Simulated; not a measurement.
# AlN (Fm-3m): converging a phonon calculation

Wanted: convergence of the phonons of AlN (Fm-3m) against cost.

Method: DFT LDA, scalar-relativistic, plane waves, PAW; PAW set soft_1.

### Step 1. The starting structure

The structure is cubic, space group Fm-3m (No. 225). Conventional cell: a = 4.010 Å, b = 4.010 Å, c = 4.010 Å, α = 90.00°, β = 90.00°, γ = 90.00°. Nearest to Al lie 6 N at 2.01 Å. N has 6 Al at 2.01 Å nearest. Farther neighbours and most contacts between anions are not listed.

### Step 2. Relaxing to small forces for the phonons

Phonons need a cell at rest on their own settings, so the relaxation is repeated with tight tolerances on forces and stress on the k mesh and occupations of the first response run.

input.yaml reads:

```yaml
crystal:
  lattice:
    - [0.0, 2.0050836306, 2.0050836306]
    - [2.0050836306, 0.0, 2.0050836306]
    - [2.0050836306, 2.0050836306, 0.0]
  atoms:
    - { symbol: Al, position: [0.5, 0.5, 0.5] }
    - { symbol: "N", position: [0.0, 0.0, 0.0] }
kpoints:
  mp_grid: { grid: [12, 12, 12] }
hamiltonian:
  xc: lda
  pseudopotentials: { kind: paw, paw: { folder: soft_1 }, xc_functional: pbe }
scf:
  occupations: { method: fixed }
output:
  forces: true
  stress: true
  eigenvalues: true
relax:
  adjacent_minimum: "off"
  f_tol: 0.001
  max_steps: 60
  cell: { stress_tol: 0.01 }
```

Run with:

```sh
$ dft run input.yaml --threads 4 --pin off --max-ram 10240MiB --backend cpu --events-out ev --progress --plain --runs-dir out
```

Numbers of over 12 decimals in the logs are rounded to 6 here.

What it wrote:

```text
Engine: dft, aarch64-unknown-linux-gnu
Pseudopotentials: kind: paw
Pseudopotential: Al, paw, valence charge 3, recommended cutoff 420 eV (normal), soft_1/Al.paw
Pseudopotential: N, paw, valence charge 5, recommended cutoff 420 eV (normal), soft_1/N.paw
Functional definition: SPW92
  exchange = slater_x
  correlation = pw_c
Crystal: 2 atoms, lattice volume = 16.122 Å³
[...]
--- Relaxed structure (2 steps of the walk, 2 accepted, 1 SCFs on fresh bases) ---
  F+E_penalty+E_count = -889.66332694 eV   max|allowed force component| = 2.794e-31 eV/Å   (the final SCF, on the basis selected at the relaxed cell)
  cell:  # Å, volume = 16.1226 Å³
    - [0, 2.005096, 2.005096]
    - [2.005096, 0, 2.005096]
    - [2.005096, 2.005096, 0]
  atoms:
    - { symbol: Al, position: [0.5, 0.5, 0.5] }
    - { symbol: N, position: [0, 0, 0] }
[key lines of the parts left out:]
SCF converged after 4 iterations
Free energy (F): -889.663327 eV
Fermi energy:    11.282475 eV
P = ⅓ Tr σ = 0.0063 GPa (0.063 kbar)
```

The job ended after 0.89 s (4 threads of Arm Neoverse V1, shared host; peak memory 0.26 GiB; 2.6 s of CPU time).

Little changed from the start: no atom moved by 0.005 Å and no cell edge by 0.1 %.

This step gave:

| Item | Value |
| --- | --- |
| pressure | 0.006348 GPa |
| gap on the k-mesh | 4.711 eV |
| volume per atom | 8.061 Å³ |
| direct gap on mesh | 6.113 eV |

The forces vanish by symmetry and the pressure is 0.006 GPa, within the tolerances set. The cell now holds 8.06 Å³/atom.

### Step 3. The dispersion

Stability and thermal properties need the whole zone. Linear response on a 4×4×4 q mesh gives force constants as far as a supercell of that size would, and the tensors from the zone-centre run are typed in so that the long-range dipole term is interpolated apart.

input.yaml reads:

```yaml
crystal:
  lattice:
    - [0.0, 2.0050964203, 2.0050964203]
    - [2.0050964203, 0.0, 2.0050964203]
    - [2.0050964203, 2.0050964203, 0.0]
  atoms:
    - { symbol: Al, position: [0.5, 0.5, 0.5] }
    - { symbol: "N", position: [0.0, 0.0, 0.0] }
kpoints:
  mp_grid: { grid: [12, 12, 12] }
hamiltonian:
  xc: lda
  pseudopotentials: { kind: paw, paw: { folder: soft_1 }, xc_functional: pbe }
scf:
  occupations: { method: fixed }
output:
  eigenvalues: true
phonons:
  method: dfpt
  qmesh: [4, 4, 4]
  temperatures: { t_max: 1000, t_step: 50 }
  qpath:
    path:
      - [[0.0, 0.0, 0.0], [0.5, 0.0, 0.5], [0.625, 0.25, 0.625]]
      - [[0.375, 0.375, 0.75], [0.0, 0.0, 0.0], [0.5, 0.5, 0.5], [0.5, 0.25, 0.75], [0.5, 0.0, 0.5]]
    npoints: 10
  non_analytic_term:
    high_frequency_dielectric_tensor: [[5.0367, 0.0, 0.0], [0.0, 5.0367, 0.0], [0.0, 0.0, 5.0367]]
    born_effective_charges:
      - { species: Al, tensor: [[2.9538, 0.0, 0.0], [0.0, 2.9538, 0.0], [0.0, 0.0, 2.9538]] }
      - { species: "N", tensor: [[-2.9538, 0.0, 0.0], [0.0, -2.9538, 0.0], [0.0, 0.0, -2.9538]] }
    source: "zone-centre run at this cell"
```

What it wrote:

```text
[...]
Crystal: 2 atoms, lattice volume = 16.123 Å³
Basis set: ecut = 420 eV, 331 PW (Γ), exchange–correlation on 40×40×40 points (8 copies of the dense FFT grid, shifted against one another)
Bands: 8, of which v1, the nominal top of the filled ones, is band 4 counted from 1 (3 counted from 0)
Symmetry: 48 space group operations
k-points: 72 of 1728
[...]
SCF iter   1: F=—  HF=-890.756167 eV  |F-HF|=—  |Δ(HF+E_count)|=         —  Δρ=1.31e-1  dr2=3.08e0  ethr=3.10e-3  ⟨swp⟩=4.0  Hψ=3634  notcnv=0  defer=99
[...]
SCF iter   7: F=-889.663327 eV  HF=-889.663327 eV  |F-HF|=2.39e-12  |Δ(HF+E_count)|=  3.37e-10  Δρ=2.50e-7  dr2=5.66e-12  ethr=1.00e-12  ⟨swp⟩=5.1  Hψ=3432  notcnv=0
SCF 1 converged in 7 iterations: F = -889.663327 eV  dr2 = 5.66e-12
[...]
NSCF: frozen V_eff on 72 k-points
[...]
DFPT response loops at q = (0, 0, 0) (fractional): preconditioner auto → none (the input reference at scf.mixing.eps_inf says where Resta's filter doesn't serve); β = 0.50; Broyden in place of MSR1
[...]
SCF converged after 7 iterations
Free energy (F): -889.663327 eV
[...]
Internal energy: -889.663327 eV  (E = F + TS)
E sigma→0 (E₀):  -889.663327 eV
Fermi energy:    11.282477 eV
[...]
--- Band table (eV; the first three rows and the last of 72) ---
[...]
--- Phonons (Γ-DFPT): 2 representative perturbations + reference (Σ response iterations 7) ---
  ASR residual: 1.761e-4 → 0.000e0 eV/Å²; symmetrization residual: 5.374e-7 eV/Å²
  ASR residual per site (eV/Å²): 3.07e-5 1.76e-4
  Γ frequencies (cm⁻¹): 0.00 0.00 0.00 478.11 478.11 478.11
--- Phonons (arbitrary-q DFPT): 8 irreducible q on the 4×4×4 mesh ---
  q = [0.0000, 0.0000, 0.0000] (star 1, of the zone-centre solve; hermiticity 1.39e-7, symmetrization 1.39e-14): -0.00 0.00 0.00 478.11 478.11 478.11
  q = [0.0000, 0.0000, 0.2500] (star 8, 2 solved perturbations on 936 of 1728 k-point pairs; hermiticity 5.02e-8, symmetrization 1.36e-14): 219.85 219.85 435.14 476.49 476.49 861.46
[...]
q = [0.0000, 0.2500, 0.2500] (star 6, 4 solved perturbations in 1608 linear systems a pass and spin channel, the states on 510 of 1728 k-point pairs; hermiticity 1.12e-7, symmetrization 8.03e-15): 273.95 273.95 390.06 534.45 534.45 791.08
[...]
sum rule: each row above includes the acoustic sum rule's correction from the zone centre's row sums; it moved no ω² by more than (1.85 cm⁻¹)²
  mesh force constants: q→R imaginary residual 1.76e-18; ASR residual 1.761e-4 → 0.000e0 eV/Å²; symmetrization residual 1.776e-14 eV/Å²
  interpolated dispersion: 63 rows × 6 modes
  density of states and harmonic sums: on the 28×28×28 q-mesh, interpolated from the force constants of a 4×4×4 supercell (with the dipole–dipole term of supplied tensors)
  largest difference from the sums on the solved wave vectors: F 6.21e-3 eV, S 1.04e-5 and C_V 3.91e-6 eV/K
  zero-point energy: 0.185724 eV/cell   skipped modes (ω ≤ 0): 3   left out of the sums: 2.28e-5 of the cell's modes: C_V's classical limit lies that fraction below 3 k_B per atom; for a crystal, a wire or a layer, F and S can be off by more, and a phonons.interpolated_qmesh denser along its periods is the remedy for the sampling
```

Elapsed: 34 s, on 4 threads; peak memory 0.77 GiB; 2.2 min of CPU time.

Numbers from this step:

```
sum-rule residual before enforcement                    : 1.76e-4 eV/Å²
lowest frequency on the path                            : 0 cm⁻¹
point group                                             : m-3m
highest frequency on the path or at a solved wavevector : 895.5 cm⁻¹
mean frequency                                          : 499.3 cm⁻¹
Debye temperature (second moment)                       : 976 K
logarithmic mean frequency                              : 470.5 cm⁻¹
highest optical mode at the zone centre (no LO-TO term) : 478.1 cm⁻¹
lowest optical zone-centre mode                         : 478.1 cm⁻¹
lowest mode on the q mesh (acoustic modes at Γ apart)   : 219.8 cm⁻¹
zero-point energy per atom                              : 92.86 meV
heat capacity at 300 K                                  : 15.81 J/(mol atoms K)
vibrational entropy at 300 K                            : 10.11 J/(mol atoms K)
```

Frequencies (cm⁻¹) solved at each irreducible wavevector; negative means imaginary. Frequencies by wavevector, by row:

```csv
q in reciprocal lattice units,star,mode 1,mode 2,mode 3,mode 4,mode 5,mode 6
0 0 0,1,0,0,0,478.1,478.1,478.1
0 0 0.25,8,219.8,219.8,435.1,476.5,476.5,861.5
0 0 -0.5,4,310.8,310.8,459.7,459.7,688.5,764
0 0.25 0.25,6,273.9,273.9,390.1,534.5,534.5,791.1
0 0.25 -0.5,24,322.9,372.2,520,532.5,610.9,739.1
0 0.25 -0.25,12,293.8,378.7,480.6,511.8,616.1,766.7
0 -0.5 -0.5,3,334.3,334.3,476.2,581.3,581.3,731.6
0.25 -0.5 -0.25,6,398.2,425.9,425.9,608.8,673.5,673.5
```

Interpolated from a 4×4×4 q mesh, with the LO-TO term (at Γ the limit along the path; where Γ stands inside the path, tables give the limit on arrival). Phonon branches along the path, in cm⁻¹:

```csv
point,branch 1,branch 2,branch 3,branch 4,branch 5,branch 6
Γ,0,0,0,478,478,896
halfway,274,274,390,534,534,791
X,334,334,476,581,581,732
halfway,337,372,470,571,611,726
U,339,449,450,543,670,708
jump to K,339,449,450,543,670,708
halfway,237,327,450,467,557,817
Γ,0,0,0,478,478,896
halfway,220,220,435,476,476,862
L,311,311,460,460,688,764
halfway,331,371,515,551,620,739
W,398,426,426,609,674,674
halfway,369,370,464,595,609,720
X,334,334,476,581,581,732
```

The phonon branches as a text plot (rows in cm⁻¹):

```
    877 |***                      ***********
    840 |   ***                  *           **
    802 |      *               **              *
    765 |       **           **                 ******
    728 |         ********  *                         ***    ****
    690 |                 **                     **      ****
    653 |                ** *                   *  **  *** *
    616 |              **    **                *     **  ******
    578 |        ********      *              *               ***
    541 |      **        **     **                   ****
    504 |  ****            *****  ***        *     **** *
    466 |**      **********  ************************       *****
    429 |       *        * *                *            ***
    392 |      *        *   ***  *                     *******
    354 |             ******   *           *        *****     ***
    317 |    **  ******     *** * **            *******
    280 |   *  **              * *        *   **
    243 |    **                 *            *
    205 |   *                    ****    *  *
    168 |  *                      ***      *
    131 |  *                              *
     93 | *                         **  **
     56 | *                          *  *
     19 |*                            **
         Γ           X  U|K            Γ         L        W     X
```

Symmetry leaves 8 wavevectors to solve. The lowest mode among them, the acoustic zeros apart, lies at q = (0, 0, 0.25) and is real, 220 cm⁻¹.

### Step 4. Another q mesh, q mesh 2×2×2

The q mesh is changed to 2×2×2, to see how far the force constants must reach.

input.yaml: that of step 3 with these lines changed.

```diff
@@ -19,3 +19,3 @@
   method: dfpt
-  qmesh: [4, 4, 4]
+  qmesh: [2, 2, 2]
   temperatures: { t_max: 1000, t_step: 50 }
```

What it wrote:

```text
[...]
Crystal: 2 atoms, lattice volume = 16.123 Å³
Basis set: ecut = 420 eV, 331 PW (Γ), exchange–correlation on 40×40×40 points (8 copies of the dense FFT grid, shifted against one another)
Bands: 8, of which v1, the nominal top of the filled ones, is band 4 counted from 1 (3 counted from 0)
Symmetry: 48 space group operations
k-points: 72 of 1728
[...]
SCF iter   1: F=—  HF=-890.756167 eV  |F-HF|=—  |Δ(HF+E_count)|=         —  Δρ=1.31e-1  dr2=3.08e0  ethr=3.10e-3  ⟨swp⟩=4.0  Hψ=3634  notcnv=0  defer=99
[...]
SCF iter   7: F=-889.663327 eV  HF=-889.663327 eV  |F-HF|=2.39e-12  |Δ(HF+E_count)|=  3.37e-10  Δρ=2.50e-7  dr2=5.66e-12  ethr=1.00e-12  ⟨swp⟩=5.1  Hψ=3432  notcnv=0
SCF 1 converged in 7 iterations: F = -889.663327 eV  dr2 = 5.66e-12
[...]
SCF converged after 7 iterations
Free energy (F): -889.663327 eV
[...]
Internal energy: -889.663327 eV  (E = F + TS)
E sigma→0 (E₀):  -889.663327 eV
Fermi energy:    11.282477 eV
[...]
--- Band table (eV; the first three rows and the last of 72) ---
[...]
ASR residual: 1.761e-4 → 0.000e0 eV/Å²; symmetrization residual: 5.374e-7 eV/Å²
  ASR residual per site (eV/Å²): 3.07e-5 1.76e-4
  Γ frequencies (cm⁻¹): 0.00 0.00 0.00 478.11 478.11 478.11
--- Phonons (arbitrary-q DFPT): 3 irreducible q on the 2×2×2 mesh ---
[...]
interpolated dispersion: 63 rows × 6 modes
[...]
```

It took 5.9 s on 4 threads; peak memory 0.41 GiB; 21 s of CPU time.

This step gave:

```yaml
mean_frequency: 494 cm⁻¹
lowest_mode_on_the_q_mesh_acoustic_modes_at_gamma_apart: 310.8 cm⁻¹
```

Frequencies (cm⁻¹) solved at each irreducible wavevector; negative means imaginary. Frequencies by wavevector, by row:

```csv
q in reciprocal lattice units,star,mode 1,mode 2,mode 3,mode 4,mode 5,mode 6
0 0 0,1,0,0,0,478.1,478.1,478.1
0 0 -0.5,4,310.8,310.8,459.7,459.7,688.5,764
0 -0.5 -0.5,3,334.3,334.3,476.2,581.3,581.3,731.6
```

Interpolated from a 2×2×2 q mesh, rough between the solved points, with the LO-TO term (at Γ the limit along the path; where Γ stands inside the path, tables give the limit on arrival). Phonon branches along the path, in cm⁻¹:

```csv
point,branch 1,branch 2,branch 3,branch 4,branch 5,branch 6
Γ,0,0,0,478,478,896
halfway,276,276,418,524,524,789
X,334,334,476,581,581,732
halfway,327,379,473,573,596,717
U,309,462,472,548,632,678
jump to K,309,462,472,548,632,678
halfway,245,316,448,466,536,817
Γ,0,0,0,478,478,896
halfway,226,226,431,466,466,862
L,311,311,460,460,688,764
halfway,312,372,512,563,600,714
W,401,434,434,573,646,646
halfway,368,370,469,578,598,704
X,334,334,476,581,581,732
```

The phonon branches as a text plot (rows in cm⁻¹):

```
    877 |***                      ***********
    840 |   ***                  *           **
    802 |      *                *              *
    765 |       *              *                ****
    728 |        *******     **                     ***       ***
    690 |               *** *                    ***   **   **
    653 |                  *                    *   *    ***
    616 |               *** *                  *     ** *  ***
    578 |         *******    **               *       ** ********
    541 |      ***       ********                    * **
    504 |  ****   **       **  * ****        *      ***
    466 |**     **  ******** ************************    *  *****
    429 |      *        *   *   *           *            ***
    392 |              *     **  *                     *******
    354 |    **       *        *           *        *** *     ***
    317 |       ***********     * **            ********
    280 |   *  *           ***** *        *   **
    243 |    **                 *           **
    205 |  *                     ****      *
    168 |   *                     **     *
    131 |  *                        *     *
     93 | *                          *  **
     56 | *                          *  *
     19 |*                            **
         Γ           X  U|K            Γ         L        W     X
```

The mean frequency is 494.0 cm⁻¹, -5.3 cm⁻¹ against the base run.

On this path the spectrum ends at 896 cm⁻¹ (at Γ). No branch goes imaginary on this path.

### Step 5. Another q mesh, q mesh 3×3×3

The q mesh is changed to 3×3×3, to see how far the force constants must reach.

input.yaml: that of step 4 with these lines changed.

```diff
@@ -19,3 +19,3 @@
   method: dfpt
-  qmesh: [2, 2, 2]
+  qmesh: [3, 3, 3]
   temperatures: { t_max: 1000, t_step: 50 }
```

What it wrote:

```text
[...]
Crystal: 2 atoms, lattice volume = 16.123 Å³
Basis set: ecut = 420 eV, 331 PW (Γ), exchange–correlation on 40×40×40 points (8 copies of the dense FFT grid, shifted against one another)
Bands: 8, of which v1, the nominal top of the filled ones, is band 4 counted from 1 (3 counted from 0)
Symmetry: 48 space group operations
k-points: 72 of 1728
[...]
E sigma→0 (E₀):  -889.663327 eV
Fermi energy:    11.282477 eV
[...]
--- Band table (eV; the first three rows and the last of 72) ---
[...]
ASR residual: 1.761e-4 → 0.000e0 eV/Å²; symmetrization residual: 5.374e-7 eV/Å²
  ASR residual per site (eV/Å²): 3.07e-5 1.76e-4
  Γ frequencies (cm⁻¹): 0.00 0.00 0.00 478.11 478.11 478.11
--- Phonons (arbitrary-q DFPT): 4 irreducible q on the 3×3×3 mesh ---
[...]
interpolated dispersion: 63 rows × 6 modes
[...]
[key lines of the parts left out:]
SCF converged after 7 iterations
Free energy (F): -889.663327 eV
```

It took 15 s on 4 threads; peak memory 0.54 GiB.

The mean frequency is 497.9 cm⁻¹, -1.4 cm⁻¹ against the base run.

### Step 6. Another q mesh, q mesh 6×6×6

The q mesh is changed to 6×6×6, to see how far the force constants must reach.

input.yaml: that of step 5 with these lines changed.

```diff
@@ -19,3 +19,3 @@
   method: dfpt
-  qmesh: [3, 3, 3]
+  qmesh: [6, 6, 6]
   temperatures: { t_max: 1000, t_step: 50 }
```

What it wrote:

```text
[...]
Crystal: 2 atoms, lattice volume = 16.123 Å³
Basis set: ecut = 420 eV, 331 PW (Γ), exchange–correlation on 40×40×40 points (8 copies of the dense FFT grid, shifted against one another)
Bands: 8, of which v1, the nominal top of the filled ones, is band 4 counted from 1 (3 counted from 0)
Symmetry: 48 space group operations
k-points: 72 of 1728
[...]
E sigma→0 (E₀):  -889.663327 eV
Fermi energy:    11.282477 eV
[...]
--- Band table (eV; the first three rows and the last of 72) ---
[...]
ASR residual: 1.761e-4 → 0.000e0 eV/Å²; symmetrization residual: 5.374e-7 eV/Å²
  ASR residual per site (eV/Å²): 3.07e-5 1.76e-4
  Γ frequencies (cm⁻¹): 0.00 0.00 0.00 478.11 478.11 478.11
--- Phonons (arbitrary-q DFPT): 16 irreducible q on the 6×6×6 mesh ---
[...]
interpolated dispersion: 63 rows × 6 modes
[...]
[key lines of the parts left out:]
SCF converged after 7 iterations
Free energy (F): -889.663327 eV
```

Wall time 1.7 min (4 threads); peak memory 0.78 GiB; 6.7 min of CPU time.

The mean frequency is 499.5 cm⁻¹, +0.2 cm⁻¹ against the base run.

### Step 7. The series together

Times are for 4 threads of Arm Neoverse V1, shared host. The runs compared:

```csv
no.,q mesh,k-mesh,mean frequency (cm⁻¹),lowest frequency on the path (cm⁻¹),time,memory (GiB)
1,2×2×2,12×12×12,494,0,5.9 s,0.41
2,3×3×3,12×12×12,497.9,0,15 s,0.54
3,6×6×6,12×12×12,499.5,0,1.7 min,0.78
```

The phonon density of states has structure finer than the step of the table below, so its rows give means over 50 cm⁻¹, whole bins alone (the curve runs from 5 to 895 cm⁻¹). Peaks (cm⁻¹: height): 2×2×2, 12×12×12 305.0: 0.0239, 485.0: 0.0235, 555.0: 0.0220, 725.0: 0.00872; 3×3×3, 12×12×12 325.0: 0.0305, 485.0: 0.0192, 745.0: 0.0149; 6×6×6, 12×12×12 325.0: 0.0216, 475.0: 0.0269, 725.0: 0.0121.

The runs together. Phonon density of states against wavenumber; means over each step; values in 1/cm⁻¹/cell:

```csv
wavenumber (cm⁻¹),"2×2×2, 12×12×12","3×3×3, 12×12×12","6×6×6, 12×12×12"
50,7.4e-5,1.1e-4,7.8e-5
100,3.3e-4,4.4e-4,3.3e-4
150,8.2e-4,0.00103,8.5e-4
200,0.00177,0.00203,0.00184
250,0.00426,0.00402,0.00407
300,0.0156,0.0129,0.0131
350,0.0111,0.0146,0.0144
400,0.00679,0.00684,0.00718
450,0.00973,0.00988,0.00815
500,0.0198,0.0178,0.0207
550,0.0175,0.0154,0.0132
600,0.00976,0.00957,0.00880
650,0.00350,0.00506,0.00693
700,0.00668,0.00313,0.00510
750,0.00601,0.0103,0.00835
800,0.00356,0.00440,0.00407
850,0.00225,0.00213,0.00235
```

The runs together, line C_V. C_V against temperature; values in J/mol-atom/K:

```csv
temperature (K),"2×2×2, 12×12×12","3×3×3, 12×12×12","6×6×6, 12×12×12"
0,0,0,0
50,0.217,0.246,0.215
100,2.48,2.5,2.44
150,6.43,6.41,6.34
200,10.3,10.3,10.2
250,13.5,13.4,13.4
300,15.9,15.8,15.8
350,17.8,17.7,17.6
400,19.1,19.0,19.0
450,20.1,20.1,20.0
500,20.9,20.9,20.8
550,21.5,21.5,21.5
600,22.0,22.0,22.0
650,22.4,22.4,22.4
700,22.7,22.7,22.7
750,23.0,23.0,23.0
800,23.2,23.2,23.2
850,23.4,23.4,23.4
900,23.6,23.5,23.5
950,23.7,23.7,23.7
1000,23.8,23.8,23.8
```

[end of part 1 of 3]

[Logs are printed without paths, hosts, clocks, repeated set-up lines and the standing remarks that a program may print on its own settings, such as how far it seeks lower states.]

[Hosts, paths, dates, database ids (printed as entryN), source tags and the programs' standing remarks are cut or masked in the printed files.]
